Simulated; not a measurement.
# Bilayer Bi2TeSe2: surface electronic structure

How far below the vacuum do the levels of bilayer Bi2TeSe2 lie, and where along the normal do they sit?

Program: an electronic-structure code. Level of theory: DFT, PBEsol, plane-wave PAW, default files, scalar-relativistic, in the first sound run; inputs show where later runs differ. Results are calculated unless marked as measured.

### 1. The starting structure

The structure is trigonal, space group R-3m (No. 166). The conventional cell has a = 4.183 Å, b = 4.183 Å, c = 29.137 Å, α = 90.00°, β = 90.00°, γ = 120.00°. Nearest to Bi lie 3 Se at 2.93 Å and 3 Te at 3.06 Å. Te has 6 Bi at 3.06 Å nearest. Nearest to Se lie 3 Bi at 2.93 Å. Farther neighbours and most contacts between anions are not listed.

### 2. The crystal that the slab is cut from

The crystal itself, as given and without relaxation, is the reference for what the surface changes.

input.yaml

```yaml
crystal:
  lattice:
    - [2.0915, 1.207528088, 9.7123333333]
    - [-2.0915, 1.207528088, 9.7123333333]
    - [0.0, -2.415056176, 9.7123333333]
  atoms:
    - { symbol: Bi, position: [0.60194, 0.60194, 0.60194] }
    - { symbol: Bi, position: [0.39806, 0.39806, 0.39806] }
    - { symbol: Te, position: [0.0, 0.0, 0.0] }
    - { symbol: Se, position: [0.7884, 0.7884, 0.7884] }
    - { symbol: Se, position: [0.2116, 0.2116, 0.2116] }
kpoints:
  mp_grid: { grid: [6, 6, 6] }
scf:
  occupations: { method: fermi_dirac, width: 0.02 }
  n_extra_bands: 4
hamiltonian:
  xc: pbesol
  pseudopotentials: { kind: paw }
output:
  forces: true
  stress: true
```

Command:

```sh
$ dft run input.yaml --threads 4 --pin off --max-ram 14336MiB --backend cpu --events-out ev --progress --plain --runs-dir out
```

Numbers of over 12 decimals in the logs are rounded to 6 here.

The program printed:

```text
basis.fft_grid_basis auto: the FFT boxes are laid along the combinations [[1, 0, -1], [0, 1, -1], [0, 0, 1]] of the cell's own vectors, 4.183, 4.183 and 10.008 Å long. The dense box has 30×30×72 points. Along the cell's own vectors, as sized, it would have 72×72×72, 5.76 times as many. Of the 12 symmetry operations that the crystal satisfies within crystal.symmetry.tolerance (time reversal apart; of a slab, those tha [...]
scf.n_extra_bands = 4 over 39 filled bands (N_el = 78.0): the run solves 43 bands
Engine: dft, aarch64-unknown-linux-gnu
Pseudopotentials: kind: paw
Pseudopotential: Bi, paw, valence charge 15, recommended cutoff 420 eV (normal), Bi.paw
Pseudopotential: Te, paw, valence charge 16, recommended cutoff 420 eV (normal), Te.paw
Pseudopotential: Se, paw, valence charge 16, recommended cutoff 420 eV (normal), Se.paw
Functional definition: PBEsol
  exchange = pbesol_x
  correlation = pbesol_c
Crystal: 5 atoms, lattice volume = 147.174 Å³
Basis set: ecut = 420 eV, 2835 PW (Γ), FFT grids on a1−a3, a2−a3, a3, exchange–correlation on 60×60×144 points (8 copies of the dense FFT grid, shifted against one another)
Bands: 43, of which v1, the nominal top of the filled ones, is band 39 counted from 1 (38 counted from 0)
Symmetry: 12 space group operations
Space group: R-3m (ITA 166), of the structure as read, at distance tolerance 5.3e-5 Å
k-points: 32 of 216
Non-local potential: Bi, projectors of the file, l = 0: 2, l = 1: 2, l = 2: 2, l = 3: 2
Non-local potential: Te, projectors of the file, l = 0: 2, l = 1: 2, l = 2: 2, l = 3: 2
Non-local potential: Se, projectors of the file, l = 0: 2, l = 1: 2, l = 2: 3, l = 3: 1
PAW form: soft (Blöchl's): semilocal exchange-correlation on the pseudo side does not see the compensation charge
PAW frozen core: Bi, regenerated for the run's functional, and the local potential with it (the file was generated under x = pbe(κ = 0.804, μ = 0.219515), c = pbe(β = 0.066725))
PAW frozen core: Te, regenerated for the run's functional, and the local potential with it (the file was generated under x = pbe(κ = 0.804, μ = 0.219515), c = pbe(β = 0.066725))
PAW frozen core: Se, regenerated for the run's functional, and the local potential with it (the file was generated under x = pbe(κ = 0.804, μ = 0.219515), c = pbe(β = 0.066725))
PAW one-centre angular grid: Bi, 590 points (default); XC on 64 Gauss nodes
PAW one-centre angular grid: Te, 590 points (default); XC on 64 Gauss nodes
PAW one-centre angular grid: Se, 590 points (default); XC on 64 Gauss nodes
Initial density: superposition of atomic densities (neutral atoms: chi_scale 0, normalization atom), corrected by the library's trained network
Initial wavefunctions: pseudopotential atomic-orbital guess
Functional: x = pbesol(κ = 0.804, μ = 0.123457), c = pbesol(β = 0.046)
SCF iter   1: F=—  HF=-42235.086057 eV  |F-HF|=—  |Δ(HF+E_count)|=         —  Δρ=2.83e-3  dr2=3.72e-2  ethr=1.77e-3  ⟨swp⟩=6.9  Hψ=5536  notcnv=0
preconditioner: auto → Resta (q_TF=auto, 2.454 Å⁻¹)  ε∞=5.2  [insulator: Δε(μ)=0.384 eV  Ē_g=7.861 eV  σ=0.020 eV  W_gap=1.00  n_scr=42 (ndim 8)  ℏωp=16.2 eV  f_vac=0.036  D(μ)=0.00/eV (n_scr^D=0)  ε∞_Penn≈5.2]
SCF iter   2: F=—  HF=-42235.077683 eV  |F-HF|=—  |Δ(HF+E_count)|=   8.37e-3  Δρ=1.26e-3  dr2=4.29e-3  ethr=4.77e-5  ⟨swp⟩=3.2  Hψ=2303  notcnv=0
SCF iter   3: F=—  HF=-42235.077112 eV  |F-HF|=—  |Δ(HF+E_count)|=   5.71e-4  Δρ=6.63e-4  dr2=9.48e-4  ethr=5.51e-6  ⟨swp⟩=2.3  Hψ=2101  notcnv=0
SCF iter   4: F=—  HF=-42235.077095 eV  |F-HF|=—  |Δ(HF+E_count)|=   1.65e-5  Δρ=1.88e-4  dr2=6.90e-5  ethr=1.21e-6  ⟨swp⟩=2.1  Hψ=1818  notcnv=0
SCF iter   5: F=—  HF=-42235.077118 eV  |F-HF|=—  |Δ(HF+E_count)|=   2.32e-5  Δρ=5.41e-5  dr2=7.49e-6  ethr=8.85e-8  ⟨swp⟩=2.6  Hψ=2367  notcnv=0
SCF iter   6: F=—  HF=-42235.077123 eV  |F-HF|=—  |Δ(HF+E_count)|=   4.69e-6  Δρ=1.94e-5  dr2=8.63e-7  ethr=9.60e-9  ⟨swp⟩=2.8  Hψ=2532  notcnv=0
SCF iter   7: F=-42235.077124 eV  HF=-42235.077124 eV  |F-HF|=2.67e-8  |Δ(HF+E_count)|=   1.13e-6  Δρ=5.59e-6  dr2=6.81e-8  ethr=1.28e-10  ⟨swp⟩=4.0  Hψ=6463  notcnv=0
SCF 1 converged in 7 iterations: F = -42235.077124 eV  dr2 = 6.81e-8
  greatest PAW one-centre occupation: 1.000 electrons in one spin orbital (limit 2), on the Se atom at site 4 (counted from 0), in its partial waves of l = 2
SCF converged after 7 iterations
Free energy (F): -42235.077124 eV
Harris-Foulkes:  -42235.077124 eV  (|F-HF|=2.67e-8)
Internal energy: -42235.077124 eV  (E = F + TS)
E sigma→0 (E₀):  -42235.077124 eV
Entropy (-TS):   -0.000000 eV (-0.000 meV/atom)
Fermi energy:    9.464105 eV
--- Per-component energies (eV) ---
  E_band       = -1211.245894
  E_kinetic    = 1022.250031
  E_local      = -9159.906332  (includes V_loc(G=0)·N_el)
  E_nonlocal   = -364.890454
  E_hartree    = 4200.946915
  E_xc         = -632.351448
  E_vxc        = -590.626196  (∫ρ·V_xc dr)
  E_paw        = -29339.367198  (= ΣΔE_a)
  E_vpaw       = -519.976054  (= ΣTr[D̂ρ^β])
  E_aug_tail   = -0.002307  (compensation charges beyond the density's cutoff)
  E_ewald      = -7964.327552
  E_core_change = 2.571221  (= ΣΔE_core)
  E_smearing   = -0.000000  (= −TS)
  E_closure    = -0.000000  (closes the sum)
  Σ components = -42235.077124   (vs F -42235.077124, Δ=0.00e0)
--- Forces (eV/Å), atoms counted from 1 ---
  atom   1  Bi     0.00000000     0.00000000    -1.77742083
  atom   2  Bi     0.00000000    -0.00000000     1.77742083
  atom   3  Te     0.00000000    -0.00000000     0.00000000
  atom   4  Se     0.00000000     0.00000000    -0.56192220
  atom   5  Se     0.00000000    -0.00000000     0.56192220
  max |Σ_I F_I| component: 1.11e-16 eV/Å
--- Stress (GPa, compression-positive) ---
        1.738496       0.000000      -0.000000
        0.000000       1.738496      -0.000000
        0.000000      -0.000000       2.052110
  P = ⅓ Tr σ = 1.8430 GPa (18.430 kbar)
```

Wall time 2.8 s (4 threads of Arm Neoverse V2, shared host); peak memory 0.58 GiB; 10 s of CPU time.

This step gave:

```
free energy         : -42235.0771 eV
Fermi energy        : 9.464 eV
gap by band count   : 0.4288 eV
symmetry operations : 12
pressure            : 1.843 GPa
```

The largest force, 1.78 eV/Å, shows that the atoms would still move at this level, mesh and basis. At 1.8 GPa the cell is away from the equilibrium volume of this level: left free, it would expand.

### 3. Relaxing the atoms

System of this step: Bi2TeSe2. The cell holds 10 atoms: 4 Se, 4 Bi and 2 Te. Its edges and angles: a = 4.183 Å, b = 4.183 Å, c = 31.806 Å, α = 90.0°, β = 90.0°, γ = 120.0°. It derives from Bi2TeSe2. How the cell was made: sheets cut from a layered crystal; 2 sheets. Regions: L1, 1 atom (1 Se); L2, 1 atom (1 Bi); L3, 1 atom (1 Te); mid, 2 atoms (2 Se); rest, 5 atoms (3 Bi, 1 Te and 1 Se). Vacuum lies along c.

Levels and vacuum steps follow bond lengths, so the atoms are relaxed first. A dispersion term is on, which sets the spacing of the sheets.

input.yaml

```yaml
crystal:
  lattice:
    - [4.183, 0.0, 0.0]
    - [-2.0915, 3.622584264, 0.0]
    - [0.0, 0.0, 31.8062215999]
  atoms:
    - { symbol: Se, position: [0.0, 0.0, 0.764197078] }
    - { symbol: Bi, position: [0.666666667, 0.333333333, 0.711974488] }
    - { symbol: Te, position: [0.333333333, 0.666666667, 0.652679772] }
    - { symbol: Bi, position: [0.0, 0.0, 0.593385056] }
    - { symbol: Se, position: [0.666666667, 0.333333333, 0.541162467] }
    - { symbol: Se, position: [0.333333333, 0.666666667, 0.458837533] }
    - { symbol: Bi, position: [0.0, 0.0, 0.406614944] }
    - { symbol: Te, position: [0.666666667, 0.333333333, 0.347320228] }
    - { symbol: Bi, position: [0.333333333, 0.666666667, 0.288025512] }
    - { symbol: Se, position: [0.0, 0.0, 0.235802922] }
kpoints:
  mp_grid: { grid: [6, 6, 1] }
scf:
  occupations: { method: fermi_dirac, width: 0.02 }
  n_extra_bands: 10
hamiltonian:
  xc: pbesol
  pseudopotentials: { kind: paw }
  dispersion: d3bj
output:
  forces: true
  write_potential: true
  volumetric_format: []
relax:
  f_tol: 0.03
  max_steps: 45
```

The program printed:

```text
[...]
Crystal: 10 atoms, lattice volume = 481.968 Å³
Basis set: ecut = 420 eV, 9245 PW (Γ), exchange–correlation on 60×60×432 points (8 copies of the dense FFT grid, shifted against one another)
Bands: 88, of which v1, the nominal top of the filled ones, is band 78 counted from 1 (77 counted from 0)
Symmetry: 12 space group operations
[...]
k-points: 7 of 36
[...]
SCF iter   1: F=—  HF=-84473.633903 eV  |F-HF|=—  |Δ(HF+E_count)|=         —  Δρ=2.25e-3  dr2=7.54e-2  ethr=1.77e-3  ⟨swp⟩=9.0  Hψ=2753  notcnv=0
[...]
SCF iter   7: F=-84473.619671 eV  HF=-84473.619668 eV  |F-HF|=2.25e-6  |Δ(HF+E_count)|=   1.30e-5  Δρ=1.55e-5  dr2=2.04e-6  ethr=1.44e-8  ⟨swp⟩=12.7  Hψ=6440  notcnv=0
SCF 1 converged in 7 iterations: F = -84473.619671 eV  dr2 = 2.04e-6
[...]
relax step   1: F+E_penalty+E_count = -84473.61967060 eV  Δ(F+E_penalty+E_count) = +0.000e0 eV  max|allowed force component| = 1.813e0 eV/Å  Δτ_max = 0.0000 Å  (7 SCF iters, dr2 threshold 2.25e-5 eV, accepted)
[...]
iter 1 solved again at ethr=7.38e-4 eV; its pass at ethr=3.10e-3 eV (dr2=1.15e0 eV) is discarded
[...]
SCF iter   7: F=-84474.176204 eV  HF=-84474.176195 eV  |F-HF|=9.19e-6  |Δ(HF+E_count)|=   9.07e-5  Δρ=4.14e-5  dr2=1.15e-5  ethr=6.41e-8  ⟨swp⟩=12.0  Hψ=6115  notcnv=0
SCF 2 converged in 7 iterations: F = -84474.176204 eV  dr2 = 1.15e-5
relax step   2: F+E_penalty+E_count = -84474.17620387 eV  Δ(F+E_penalty+E_count) = -5.565e-1 eV  max|allowed force component| = 5.586e-1 eV/Å  Δτ_max = 0.1948 Å  (7 SCF iters, dr2 threshold 1.00e-4 eV, accepted)
[...]
SCF iter   7: F=-84474.287534 eV  HF=-84474.287533 eV  |F-HF|=8.19e-7  |Δ(HF+E_count)|=   1.37e-5  Δρ=2.17e-5  dr2=3.06e-6  ethr=1.25e-8  ⟨swp⟩=12.4  Hψ=6117  notcnv=0
SCF 3 converged in 7 iterations: F = -84474.287534 eV  dr2 = 3.06e-6
relax step   3: F+E_penalty+E_count = -84474.28753424 eV  Δ(F+E_penalty+E_count) = -1.113e-1 eV  max|allowed force component| = 1.071e-1 eV/Å  Δτ_max = 0.1922 Å  (7 SCF iters, dr2 threshold 1.95e-5 eV, accepted)
[...]
relax step   4: F+E_penalty+E_count = -84474.29520245 eV  Δ(F+E_penalty+E_count) = -7.668e-3 eV  max|allowed force component| = 3.148e-2 eV/Å  Δτ_max = 0.0859 Å  (8 SCF iters, accepted)
SCF iter   1: F=—  HF=-84474.295894 eV  |F-HF|=—  |Δ(HF+E_count)|=         —  Δρ=1.49e-4  dr2=1.57e-3  ethr=4.83e-7  ⟨swp⟩=3.1  Hψ=1329  notcnv=0  defer=28
[...]
SCF iter   6: F=-84474.295548 eV  HF=-84474.295548 eV  |F-HF|=2.76e-8  |Δ(HF+E_count)|=   9.33e-8  Δρ=2.94e-6  dr2=3.77e-8  ethr=6.41e-11  ⟨swp⟩=11.3  Hψ=4833  notcnv=0
SCF 5 converged in 6 iterations: F = -84474.295548 eV  dr2 = 3.77e-8
relax step   5: F+E_penalty+E_count = -84474.29554847 eV  Δ(F+E_penalty+E_count) = -3.460e-4 eV  max|allowed force component| = 5.475e-3 eV/Å  Δτ_max = 0.0070 Å  (6 SCF iters, accepted)
NSCF: frozen V_eff on 7 k-points
the band table was solved once a step of the walk had ended and its energy, with any forces and stress, was formed, with the checks that follow a solve (2867 applications of the Hamiltonian). They found nothing against the state; the energy, forces and stress were not computed again (output.eigenvalues in the input reference)
WARN: The output density's exchange-correlation potential varies sharply where the density is thin. Do not read a vacuum level from v_tot or v_xc, or from such a field of the output density. On a cell that repeats whose density bears no net charge and no dipole along the vacuum's axis use v_es (v_loc + v_h of the components); under efield.dipole_correction with no amplitude use v_es + v_field, which holds any externa [...]
SCF converged after 6 iterations
Free energy (F): -84474.295548 eV
[...]
Internal energy: -84474.295548 eV  (E = F + TS)
E sigma→0 (E₀):  -84474.295548 eV
Fermi energy:    3.799541 eV
[...]
--- Forces (eV/Å), atoms counted from 1 ---
  atom   1  Se     0.00000000    -0.00000000     0.00126186
  atom   2  Bi     0.00000000     0.00000000     0.00158236
  atom   3  Te    -0.00000000    -0.00000000    -0.00547532
  atom   4  Bi    -0.00000000    -0.00000000     0.00401104
  atom   5  Se     0.00000000     0.00000000    -0.00266411
  atom   6  Se     0.00000000    -0.00000000     0.00266411
  atom   7  Bi    -0.00000000     0.00000000    -0.00401104
  atom   8  Te     0.00000000     0.00000000     0.00547532
  atom   9  Bi     0.00000000    -0.00000000    -0.00158236
  atom  10  Se     0.00000000     0.00000000    -0.00126186
  max |Σ_I F_I| component: 1.85e-17 eV/Å
--- Band table (eV; the first three rows and the last of 7) ---
  k-point 0: bands = [... 74 lower, 2.7593, 2.8509, 2.8509, 3.4577, 4.1414, 4.3954, 4.8038, 4.8038, ... 6 higher]
  k-point 1: bands = [... 74 lower, 2.7759, 2.8473, 3.0925, 3.2145, 4.4238, 4.7349, 5.1374, 5.2693, ... 6 higher]
  k-point 2: bands = [... 74 lower, 2.4025, 2.6276, 2.6988, 3.0660, 4.5690, 5.0212, 5.3837, 5.4492, ... 6 higher]
  k-point 6: bands = [... 74 lower, 2.2438, 2.7483, 2.7483, 3.0263, 5.3125, 5.3125, 5.5845, 6.0681, ... 6 higher]
--- Relaxed structure (5 steps of the walk, 5 accepted, 0 SCFs on fresh bases) ---
  F+E_penalty+E_count = -84474.29554847 eV   max|allowed force component| = 5.475e-3 eV/Å
  atoms:
    - { symbol: Se, position: [-3.9790508676217976e-18, 0, 0.760115] }
    - { symbol: Bi, position: [0.666667, 0.333333, 0.712735] }
    - { symbol: Te, position: [0.333333, 0.666667, 0.647084] }
    - { symbol: Bi, position: [-1.0982960495722384e-17, 0, 0.582118] }
    - { symbol: Se, position: [0.666667, 0.333333, 0.534111] }
    - { symbol: Se, position: [0.333333, 0.666667, 0.465889] }
    - { symbol: Bi, position: [1.0982960495722384e-17, 0, 0.417882] }
    - { symbol: Te, position: [0.666667, 0.333333, 0.352916] }
    - { symbol: Bi, position: [0.333333, 0.666667, 0.287265] }
    - { symbol: Se, position: [3.979050867621797e-18, 0, 0.239885] }
```

Wall time 20 s (4 threads); peak memory 1.3 GiB; 79 s of CPU time.

Step by step:

```csv
step,energy less that of the first step (eV),largest force component (eV/Å)
1,0.0000,1.8130
2,-0.5565,0.5586
3,-0.6679,0.1071
4,-0.6755,0.0315
5,-0.6759,0.0055
```

The run keeps the 12 symmetry operations that it works with, so distortions that break them were not tested.

The atoms that moved most (Å):

```
atom     dx     dy      dz  length
 Bi7  0.000  0.000   0.358   0.358
 Bi4  0.000  0.000  -0.358   0.358
 Se5  0.000  0.000  -0.224   0.224
 Se6  0.000  0.000   0.224   0.224
 Te8  0.000  0.000   0.178   0.178
 Te3  0.000  0.000  -0.178   0.178
 Se1  0.000  0.000  -0.130   0.130
Se10  0.000  0.000   0.130   0.130
```

The relaxed structure:

```cif
data_structure
_symmetry_space_group_name_H-M 'P 1'
_symmetry_Int_Tables_number 1
_cell_length_a 4.1830
_cell_length_b 4.1830
_cell_length_c 31.8062
_cell_angle_alpha 90.000
_cell_angle_beta 90.000
_cell_angle_gamma 120.000
_cell_volume 481.97
loop_
_atom_site_label
_atom_site_type_symbol
_atom_site_fract_x
_atom_site_fract_y
_atom_site_fract_z
_atom_site_occupancy
Se1 Se 0.00000 0.00000 0.76012 1
Bi2 Bi 0.66667 0.33333 0.71274 1
Te3 Te 0.33333 0.66667 0.64708 1
Bi4 Bi 0.00000 0.00000 0.58212 1
Se5 Se 0.66667 0.33333 0.53411 1
Se6 Se 0.33333 0.66667 0.46589 1
Bi7 Bi 0.00000 0.00000 0.41788 1
Te8 Te 0.66667 0.33333 0.35292 1
Bi9 Bi 0.33333 0.66667 0.28726 1
Se10 Se 0.00000 0.00000 0.23988 1
```

Numbers from this step:

```yaml
free_energy: -84474.2955 eV
fermi_energy: 3.800 eV
gap_on_the_k_mesh: 0.6838 eV
ionisation_potential_upper_face: 5.530 eV
upper_vacuum_level_less_the_lowest_empty_level_kohn_sham_affinity: 4.846 eV
ionisation_potential_lower_face: 5.530 eV
```

The relaxation ends 68 meV an atom lower, with a largest force component of 0.0055 eV/Å.

### 4. Layer-resolved bands, DOS and potential

This is the main run. States are solved along the surface zone's path and weighed by where they lie along the normal, since photoemission sees the top layers.

input.yaml

```yaml
crystal:
  lattice:
    - [4.183, 0.0, 0.0]
    - [-2.0915, 3.622584264, 0.0]
    - [0.0, 0.0, 31.8062215999]
  atoms:
    - { symbol: Se, position: [0.0, 0.0, 0.7601150528] }
    - { symbol: Bi, position: [0.6666666667, 0.3333333333, 0.7127350412] }
    - { symbol: Te, position: [0.3333333333, 0.6666666667, 0.6470839653] }
    - { symbol: Bi, position: [0.0, 0.0, 0.5821178663] }
    - { symbol: Se, position: [0.6666666667, 0.3333333333, 0.5341114105] }
    - { symbol: Se, position: [0.3333333333, 0.6666666667, 0.4658885895] }
    - { symbol: Bi, position: [0.0, 0.0, 0.4178821337] }
    - { symbol: Te, position: [0.6666666667, 0.3333333333, 0.3529160347] }
    - { symbol: Bi, position: [0.3333333333, 0.6666666667, 0.2872649588] }
    - { symbol: Se, position: [0.0, 0.0, 0.2398849472] }
kpoints:
  mp_grid: { grid: [6, 6, 1] }
scf:
  occupations: { method: fermi_dirac, width: 0.02 }
  n_extra_bands: 17
hamiltonian:
  xc: pbesol
  pseudopotentials: { kind: paw }
output:
  forces: true
  write_potential: true
  volumetric_format: []
  dos:
    projected: true
    de: 0.05
    e_range: [-30, 12]
    method: { smearing: { sigma: 0.12, scheme: gaussian } }
  eigenstates:
    kpoints:
      - [0.33333333, 0.33333333, 0.0]
      - [0.31666667, 0.31666667, 0.0]
      - [0.3, 0.3, 0.0]
      - [0.28333333, 0.28333333, 0.0]
      - [0.26666667, 0.26666667, 0.0]
      - [0.25, 0.25, 0.0]
      # [... 40 more points ...]
      - [0.36666667, 0.26666667, 0.0]
      - [0.35, 0.3, 0.0]
    e_range: [-8.0, 6.0]
    unfold:
      supercell_matrix: [[1, 0, 0], [0, 1, 0], [0, 0, 1]]
      layers:
        axis: 3
        edges: [0.114123, 0.32009, 0.419793, 0.580207, 0.679909, 0.885876]
```

The program printed:

```text
[...]
Crystal: 10 atoms, lattice volume = 481.968 Å³
Basis set: ecut = 420 eV, 9245 PW (Γ), exchange–correlation on 60×60×432 points (8 copies of the dense FFT grid, shifted against one another)
Bands: 95, of which v1, the nominal top of the filled ones, is band 78 counted from 1 (77 counted from 0)
Symmetry: 12 space group operations
[...]
k-points: 7 of 36
[...]
SCF iter   1: F=—  HF=-84470.673543 eV  |F-HF|=—  |Δ(HF+E_count)|=         —  Δρ=2.24e-3  dr2=7.34e-2  ethr=1.77e-3  ⟨swp⟩=8.0  Hψ=2895  notcnv=0  defer=15
[...]
SCF iter   9: F=-84470.658100 eV  HF=-84470.658100 eV  |F-HF|=3.45e-8  |Δ(HF+E_count)|=   3.36e-7  Δρ=2.60e-6  dr2=4.13e-8  ethr=6.41e-11  ⟨swp⟩=18.1  Hψ=6349  notcnv=0
SCF 1 converged in 9 iterations: F = -84470.658100 eV  dr2 = 4.13e-8
[...]
SCF converged after 9 iterations
Free energy (F): -84470.658100 eV
[...]
Internal energy: -84470.658100 eV  (E = F + TS)
E sigma→0 (E₀):  -84470.658100 eV
Fermi energy:    3.799371 eV
[...]
--- Forces (eV/Å), atoms counted from 1 ---
  atom   1  Se    -0.00000000    -0.00000000     0.07949933
  atom   2  Bi    -0.00000000     0.00000000     0.09021799
  atom   3  Te     0.00000000    -0.00000000     0.03301978
  atom   4  Bi    -0.00000000    -0.00000000     0.02077030
  atom   5  Se     0.00000000     0.00000000    -0.00289845
  atom   6  Se     0.00000000    -0.00000000     0.00289845
  atom   7  Bi    -0.00000000     0.00000000    -0.02077030
  atom   8  Te    -0.00000000     0.00000000    -0.03301978
  atom   9  Bi     0.00000000    -0.00000000    -0.09021799
  atom  10  Se     0.00000000     0.00000000    -0.07949933
  max |Σ_I F_I| component: 3.72e-17 eV/Å
--- Band table (eV; the first three rows and the last of 7) ---
  k-point 0: bands = [... 74 lower, 2.7592, 2.8507, 2.8507, 3.4575, 4.1413, 4.3952, 4.8037, 4.8037, ... 13 higher]
  k-point 1: bands = [... 74 lower, 2.7758, 2.8472, 3.0923, 3.2143, 4.4236, 4.7348, 5.1372, 5.2692, ... 13 higher]
  k-point 2: bands = [... 74 lower, 2.4024, 2.6274, 2.6986, 3.0658, 4.5689, 5.0211, 5.3835, 5.4490, ... 13 higher]
  k-point 6: bands = [... 74 lower, 2.2437, 2.7481, 2.7481, 3.0262, 5.3123, 5.3123, 5.5843, 6.0679, ... 13 higher]
```

Elapsed: 37 s, on 4 threads; peak memory 1.9 GiB.

Numbers from this step:

| Quantity | Value |
| --- | --- |
| free energy | -84470.6581 eV |
| Fermi energy | 3.799 eV |
| zero of energy | valence-band maximum |
| share of occupied states in no projected shell | 0.004 of the occupied states in the window |
| ionisation potential, upper face | 5.502 eV |
| ionisation potential, lower face | 5.502 eV |
| gap on the path | 0.6558 eV |

(Part 1 of 3 ends here.)

[Logs are printed without paths, hosts, clocks, repeated set-up lines and the standing remarks that a program may print on its own settings, such as how far it seeks lower states.]

[Hosts, paths, dates, database ids (printed as entryN), source tags and the programs' standing remarks are cut or masked in the printed files.]

[Maps of the electrostatic potential energy from the program leave out the sawtooth potential of an applied field or a dipole correction, so their vacuum need not be flat; work functions include it.]
